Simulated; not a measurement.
# Preparing CaF2 (Fm-3m) as a host crystal

Aim: the runs on the perfect crystal CaF2 (Fm-3m) that a defect calculation needs first.

Program: an electronic-structure code. Level of theory: plane-wave PAW DFT, PBEsol; relaxation of the host's cell and atoms; PAW set soft_1, in the first sound run; inputs show where later runs differ. Results are calculated unless marked as measured.

**Measured values to reproduce.**

For CaF2, fluorite (Bridgman-grown crystal machined into a cylinder, 81 K), “Microwave characterisation of CaF2 at cryogenic temperatures using a dielectric resonator technique” (2012, arxiv:1209.0110) gives, by TE011 dielectric resonator: static dielectric constant (real relative permittivity at 29.25 GHz, 81 K) 6.505 ± 0.026 [Microwave value at 29.25 GHz; uncertainty dominated by sample dimensions].

Report form: the programs' logs are mostly left out.

## 1. The structure

Symmetry: Fm-3m, No. 225, cubic system. Conventional cell: a = 5.516 Å, b = 5.516 Å, c = 5.516 Å, α = 90.00°, β = 90.00°, γ = 90.00°. Nearest to Ca lie 8 F at 2.39 Å. Nearest to F lie 4 Ca at 2.39 Å. Farther neighbours and most contacts between anions are not listed.

## 2. Host cell relaxation

Lattice and positions are set free, within the symmetry that the program keeps.

The input, cell/input.yaml:

```yaml
crystal:
  lattice:
    - [0.0, 2.758026, 2.758026]
    - [2.758026, 0.0, 2.758026]
    - [2.758026, 2.758026, 0.0]
  atoms:
    - { symbol: Ca, position: [0.0, 0.0, 0.0] }
    - { symbol: F, position: [0.75, 0.75, 0.75] }
    - { symbol: F, position: [0.25, 0.25, 0.25] }
basis:
  ecutwfc: 420
  xc_grid: 2
hamiltonian:
  xc: pbesol
  pseudopotentials: { kind: paw, paw: { folder: soft_1 }, xc_functional: pbe }
kpoints:
  mp_grid: { grid: [9, 9, 9] }
scf:
  occupations: { method: fixed }
  max_iter: 100
relax:
  f_tol: 0.005
  max_steps: 60
  cell: {}
output:
  forces: true
  stress: true
checkpoint:
  write: "../cell.run"
  compress: false
  write_wavefunctions: false
  write_every: 100000
```

Started as:

```sh
$ dft run input.yaml --threads 32 --pin off --max-ram 84787MiB --backend cuda --events-out ev --progress --plain --runs-dir out --max-vram 78GiB
```

The job ended after 2.5 s (1 × NVIDIA GB200 with 32 threads of Arm Neoverse V2, shared host; peak memory 0.84 GiB; 7.5 s of CPU time).

Step by step:

```csv
step,energy less that of the first step (eV),largest force component (eV/Å),pressure (GPa),volume (Å³)
1,0.0000,0.0000,-4.03,41.96
2,-0.0307,0.0000,-0.49,40.13
3,-0.0316,0.0000,0.04,39.89
4,-0.0284,0.0000,-0.16,39.89
5,-0.0286,0.0000,0.00,39.81
6*,-0.0285,0.0000,0.00,39.81
```

Relaxation steps marked * repeat the geometry before them on a plane-wave basis chosen anew for their cell, so energy and pressure can jump there. The log counts 2 steps on a newly chosen plane-wave basis, not all of them marked here; energy and pressure can jump at such steps.

The run keeps the 48 symmetry operations that it works with, so distortions that break them were not tested.

```csv
"conventional cell, symmetrised",before,after,change
a (Å),5.516,5.420,-1.7 %
b (Å),5.516,5.420,-1.7 %
c (Å),5.516,5.420,-1.7 %
volume (Å³/atom),13.99,13.27,-5.1 %
```

The relaxed structure:

```xyz
3
Lattice="0.0000 2.7102 2.7102 2.7102 0.0000 2.7102 2.7102 2.7102 0.0000" Properties=species:S:1:pos:R:3 pbc="T T T"
Ca    0.0000    0.0000    0.0000
F     4.0652    4.0652    4.0652
F     1.3551    1.3551    1.3551
```

This step gave:

| Quantity | Value |
| --- | --- |
| pressure | -0.003266 GPa |

The relaxation ends with a pressure of 0.00 GPa.

## 3. Dielectric tensors of the host

The response to a uniform electric field gives the electronic dielectric tensor.

This step: plane-wave PAW DFPT, PBEsol; dielectric tensors, Born charges and zone-centre modes of the host; PAW set soft_1.

The input, eps/input.yaml:

```yaml
crystal:
  lattice:
    - [0.0, 2.710151393, 2.710151393]
    - [2.710151393, 0.0, 2.710151393]
    - [2.710151393, 2.710151393, 0.0]
  atoms:
    - { symbol: Ca, position: [0.0, 0.0, 0.0] }
    - { symbol: F, position: [0.75, 0.75, 0.75] }
    - { symbol: F, position: [0.25, 0.25, 0.25] }
basis:
  ecutwfc: 420
hamiltonian:
  xc: pbesol
  pseudopotentials: { kind: paw, paw: { folder: soft_1 }, xc_functional: pbe }
kpoints:
  mp_grid: { grid: [8, 8, 8] }
scf:
  occupations: { method: fixed }
  max_iter: 100
phonons:
  method: dfpt
  dielectric: true
  rigid_motions: translations
```

It took 5.2 s on 1 × NVIDIA GB200 with 32 threads; peak memory 1.2 GiB; 30 s of CPU time.

Electronic dielectric tensor:

```
2.32 0.00 0.00
0.00 2.32 0.00
0.00 0.00 2.32
```

Static dielectric tensor:

```
8.08 0.00 0.00
0.00 8.08 0.00
0.00 0.00 8.08
```

The electronic dielectric tensor is isotropic, 2.32. The static dielectric tensor is isotropic, 8.08.

## 4. Defect free supercell relaxed in its symmetry

This cell, the one that will hold the defects, is built from the relaxed host. Its coarser k-points can move the atoms a little, so it is relaxed from the symmetric sites, as the reference for the test of stability.

This step: plane-wave PAW DFT, PBEsol; relaxation of the defect-free supercell in its symmetry; PAW set soft_1.

System of this step: CaF2 (Fm-3m). The cell holds 108 atoms: 36 Ca and 72 F. Its edges and angles: a = 11.498 Å, b = 11.498 Å, c = 15.331 Å, α = 60.0°, β = 60.0°, γ = 60.0°.

The input, pristine.symmetric/input.yaml:

```yaml
crystal:
  lattice:
    - [0.0, 8.130454179, 8.130454179]
    - [8.130454179, 0.0, 8.130454179]
    - [10.840605572, 10.840605572, 0.0]
  atoms:
    - { symbol: Ca, position: [0.0, 0.0, 0.0] }
    - { symbol: F, position: [0.25, 0.25, 0.1875] }
    - { symbol: F, position: [0.0833333333, 0.0833333333, 0.0625] }
    - { symbol: Ca, position: [0.0, 0.0, 0.25] }
    - { symbol: F, position: [0.25, 0.25, 0.4375] }
    - { symbol: F, position: [0.0833333333, 0.0833333333, 0.3125] }
    - { symbol: Ca, position: [0.0, 0.0, 0.5] }
    - { symbol: F, position: [0.25, 0.25, 0.6875] }
    - { symbol: F, position: [0.0833333333, 0.0833333333, 0.5625] }
    - { symbol: Ca, position: [0.0, 0.0, 0.75] }
    - { symbol: F, position: [0.25, 0.25, 0.9375] }
    - { symbol: F, position: [0.0833333333, 0.0833333333, 0.8125] }
    - { symbol: Ca, position: [0.0, 0.3333333333, 0.0] }
    - { symbol: F, position: [0.25, 0.5833333333, 0.1875] }
    - { symbol: F, position: [0.0833333333, 0.4166666667, 0.0625] }
    - { symbol: Ca, position: [0.0, 0.3333333333, 0.25] }
    - { symbol: F, position: [0.25, 0.5833333333, 0.4375] }
    - { symbol: F, position: [0.0833333333, 0.4166666667, 0.3125] }
    - { symbol: Ca, position: [0.0, 0.3333333333, 0.5] }
    - { symbol: F, position: [0.25, 0.5833333333, 0.6875] }
    - { symbol: F, position: [0.0833333333, 0.4166666667, 0.5625] }
    - { symbol: Ca, position: [0.0, 0.3333333333, 0.75] }
    - { symbol: F, position: [0.25, 0.5833333333, 0.9375] }
    - { symbol: F, position: [0.0833333333, 0.4166666667, 0.8125] }
    - { symbol: Ca, position: [0.0, 0.6666666667, 0.0] }
    - { symbol: F, position: [0.25, 0.9166666667, 0.1875] }
    - { symbol: F, position: [0.0833333333, 0.75, 0.0625] }
    - { symbol: Ca, position: [0.0, 0.6666666667, 0.25] }
    - { symbol: F, position: [0.25, 0.9166666667, 0.4375] }
    - { symbol: F, position: [0.0833333333, 0.75, 0.3125] }
[... 72 atom lines left out ...]
    - { symbol: Ca, position: [0.6666666667, 0.6666666667, 0.5] }
    - { symbol: F, position: [0.9166666667, 0.9166666667, 0.6875] }
    - { symbol: F, position: [0.75, 0.75, 0.5625] }
    - { symbol: Ca, position: [0.6666666667, 0.6666666667, 0.75] }
    - { symbol: F, position: [0.9166666667, 0.9166666667, 0.9375] }
    - { symbol: F, position: [0.75, 0.75, 0.8125] }
basis:
  ecutwfc: 420
  xc_grid: 2
hamiltonian:
  xc: pbesol
  pseudopotentials: { kind: paw, paw: { folder: soft_1 }, xc_functional: pbe }
kpoints:
  mp_grid: { grid: [1, 1, 1] }
scf:
  occupations: { method: fermi_dirac, width: 0.01 }
  max_iter: 100
  lower_state_search: "off"
output:
  forces: true
relax:
  f_tol: 0.015
  max_steps: 60
  escape_saddle: false
checkpoint:
  write: "../pristine.symmetric.run"
  compress: false
  write_wavefunctions: false
  write_every: 100000
```

It took 2.4 s on 1 × NVIDIA GB200 with 32 threads; peak memory 1.2 GiB.

The forces vanish from the start, and no atom moves.

## 5. Defect free supercell relaxed from displaced atoms

This step: plane-wave PAW DFT, PBEsol; relaxation of the defect-free supercell from random displacements, a test of the host's stability; PAW set soft_1.

pristine.rattled/input.yaml, as its differences from pristine.symmetric/input.yaml of step 4:

```diff
@@ -59,6 +59,6 @@
   f_tol: 0.015
-  max_steps: 60
-  escape_saddle: false
+  max_steps: 120
+  random_displacement: { amplitude: 0.06, seed: 984 }
 checkpoint:
-  write: "../pristine.symmetric.run"
+  write: "../pristine.rattled.run"
   compress: false
```

Run time: 4.1 s. Hardware: 1 × NVIDIA GB200 with 32 threads; peak memory 1.1 GiB; 11 s of CPU time.

The steps of the relaxation:

```csv
step,energy less that of the first step (eV),largest force component (eV/Å)
1,0.0000,0.7845
2,-0.8376,0.3566
3,-1.1354,0.0072
4,-1.1354,0.0072
```

The relaxation ends 11 meV an atom lower than the displaced start, with a largest force component of 0.0072 eV/Å.

## 6. Host on a dense mesh

This step: plane-wave PAW DFT, PBEsol; single point of the defect-free host, a test of the k-point sampling; PAW set soft_1.

System of this step: CaF2 (Fm-3m). It takes space group Fm-3m (No. 225, cubic). Conventional cell: a = 5.420 Å, b = 5.420 Å, c = 5.420 Å, α = 90.00°, β = 90.00°, γ = 90.00°. Nearest to Ca lie 8 F at 2.35 Å. Nearest to F lie 4 Ca at 2.35 Å. Farther neighbours and most contacts between anions are not listed.

The input, dense/input.yaml:

```yaml
crystal:
  lattice:
    - [0.0, 2.710151393, 2.710151393]
    - [2.710151393, 0.0, 2.710151393]
    - [2.710151393, 2.710151393, 0.0]
  atoms:
    - { symbol: Ca, position: [0.0, 0.0, 0.0] }
    - { symbol: F, position: [0.75, 0.75, 0.75] }
    - { symbol: F, position: [0.25, 0.25, 0.25] }
basis:
  ecutwfc: 420
  xc_grid: 2
hamiltonian:
  xc: pbesol
  pseudopotentials: { kind: paw, paw: { folder: soft_1 }, xc_functional: pbe }
kpoints:
  mp_grid: { grid: [9, 9, 9] }
scf:
  occupations: { method: fermi_dirac, width: 0.01 }
  max_iter: 100
  lower_state_search: "off"
checkpoint:
  write: "../dense.run"
  compress: false
  write_wavefunctions: false
  write_every: 100000
```

Wall time 1.1 s (1 × NVIDIA GB200 with 32 threads); peak memory 0.88 GiB; 1.9 s of CPU time.

## 7. Defect free supercell at the zone centre

The supercell is run at the zone centre, to see how far that sampling misses the dense mesh.

System of this step: CaF2 (Fm-3m). The cell holds 108 atoms: 36 Ca and 72 F. Its edges and angles: a = 11.498 Å, b = 11.498 Å, c = 15.331 Å, α = 60.0°, β = 60.0°, γ = 60.0°.

pristine.sampling_gamma/input.yaml, as its differences from pristine.rattled/input.yaml of step 5:

```diff
@@ -55,10 +55,4 @@
   lower_state_search: "off"
-output:
-  forces: true
-relax:
-  f_tol: 0.015
-  max_steps: 120
-  random_displacement: { amplitude: 0.06, seed: 984 }
 checkpoint:
-  write: "../pristine.rattled.run"
+  write: "../pristine.sampling_gamma.run"
   compress: false
```

Wall time 1.9 s (1 × NVIDIA GB200 with 32 threads); peak memory 1.2 GiB.

## 8. What came out

| Quantity | Value |
| --- | --- |
| primitive cell vectors, lengths | 3.833, 3.833, 3.833 Å |
| electronic dielectric constant | 2.32 |
| static dielectric constant | 8.08 |
| gap on the k-mesh of the response run (PBEsol) | 7.25 eV |
| supercell relaxed in its symmetry less the displaced and relaxed one | 0.000 eV |
| energy an atom at the zone centre alone less that on the dense mesh | 0.000 eV |

**Reading.** Step 5: The energy fell by 1.135 eV from the randomly displaced start; the atoms end within 0.005 Å of the sites as typed, once the mean shift is taken out. The displaced cell ends within 0.01 eV of the symmetric one relaxed in its symmetry, so no lower structure shows in this supercell. The k-mesh can miss the band edges, so this gap is an upper bound at this level. All at zero temperature.

Computed beside measured:

| quantity | measured | PBEsol |
| --- | --- | --- |
| static dielectric constant (mean of the tensor) | 6.505 | 8.08 (+24.3 %) |

Measured values from arxiv:1209.0110 (2012).

How well it matches: The static dielectric constant is off by +24.3 %: fair agreement. The grades are ours: good and fair within 10 and 25 % for the static dielectric constant. For static dielectric constant the calculation has a static lattice, without zero-point motion or thermal expansion (measured at up to 81 K).

[Logs are printed without paths, hosts, clocks, repeated set-up lines and the standing remarks that a program may print on its own settings, such as how far it seeks lower states.]

[Hosts, paths, dates, database ids (printed as entryN), source tags and the programs' standing remarks are cut or masked in the printed files.]

[Runs of the host that timed out are not shown.]

[For some hosts the program warned that the k-mesh of the response run may be too coarse for force constants and the static dielectric constant; such warnings are not always shown.]
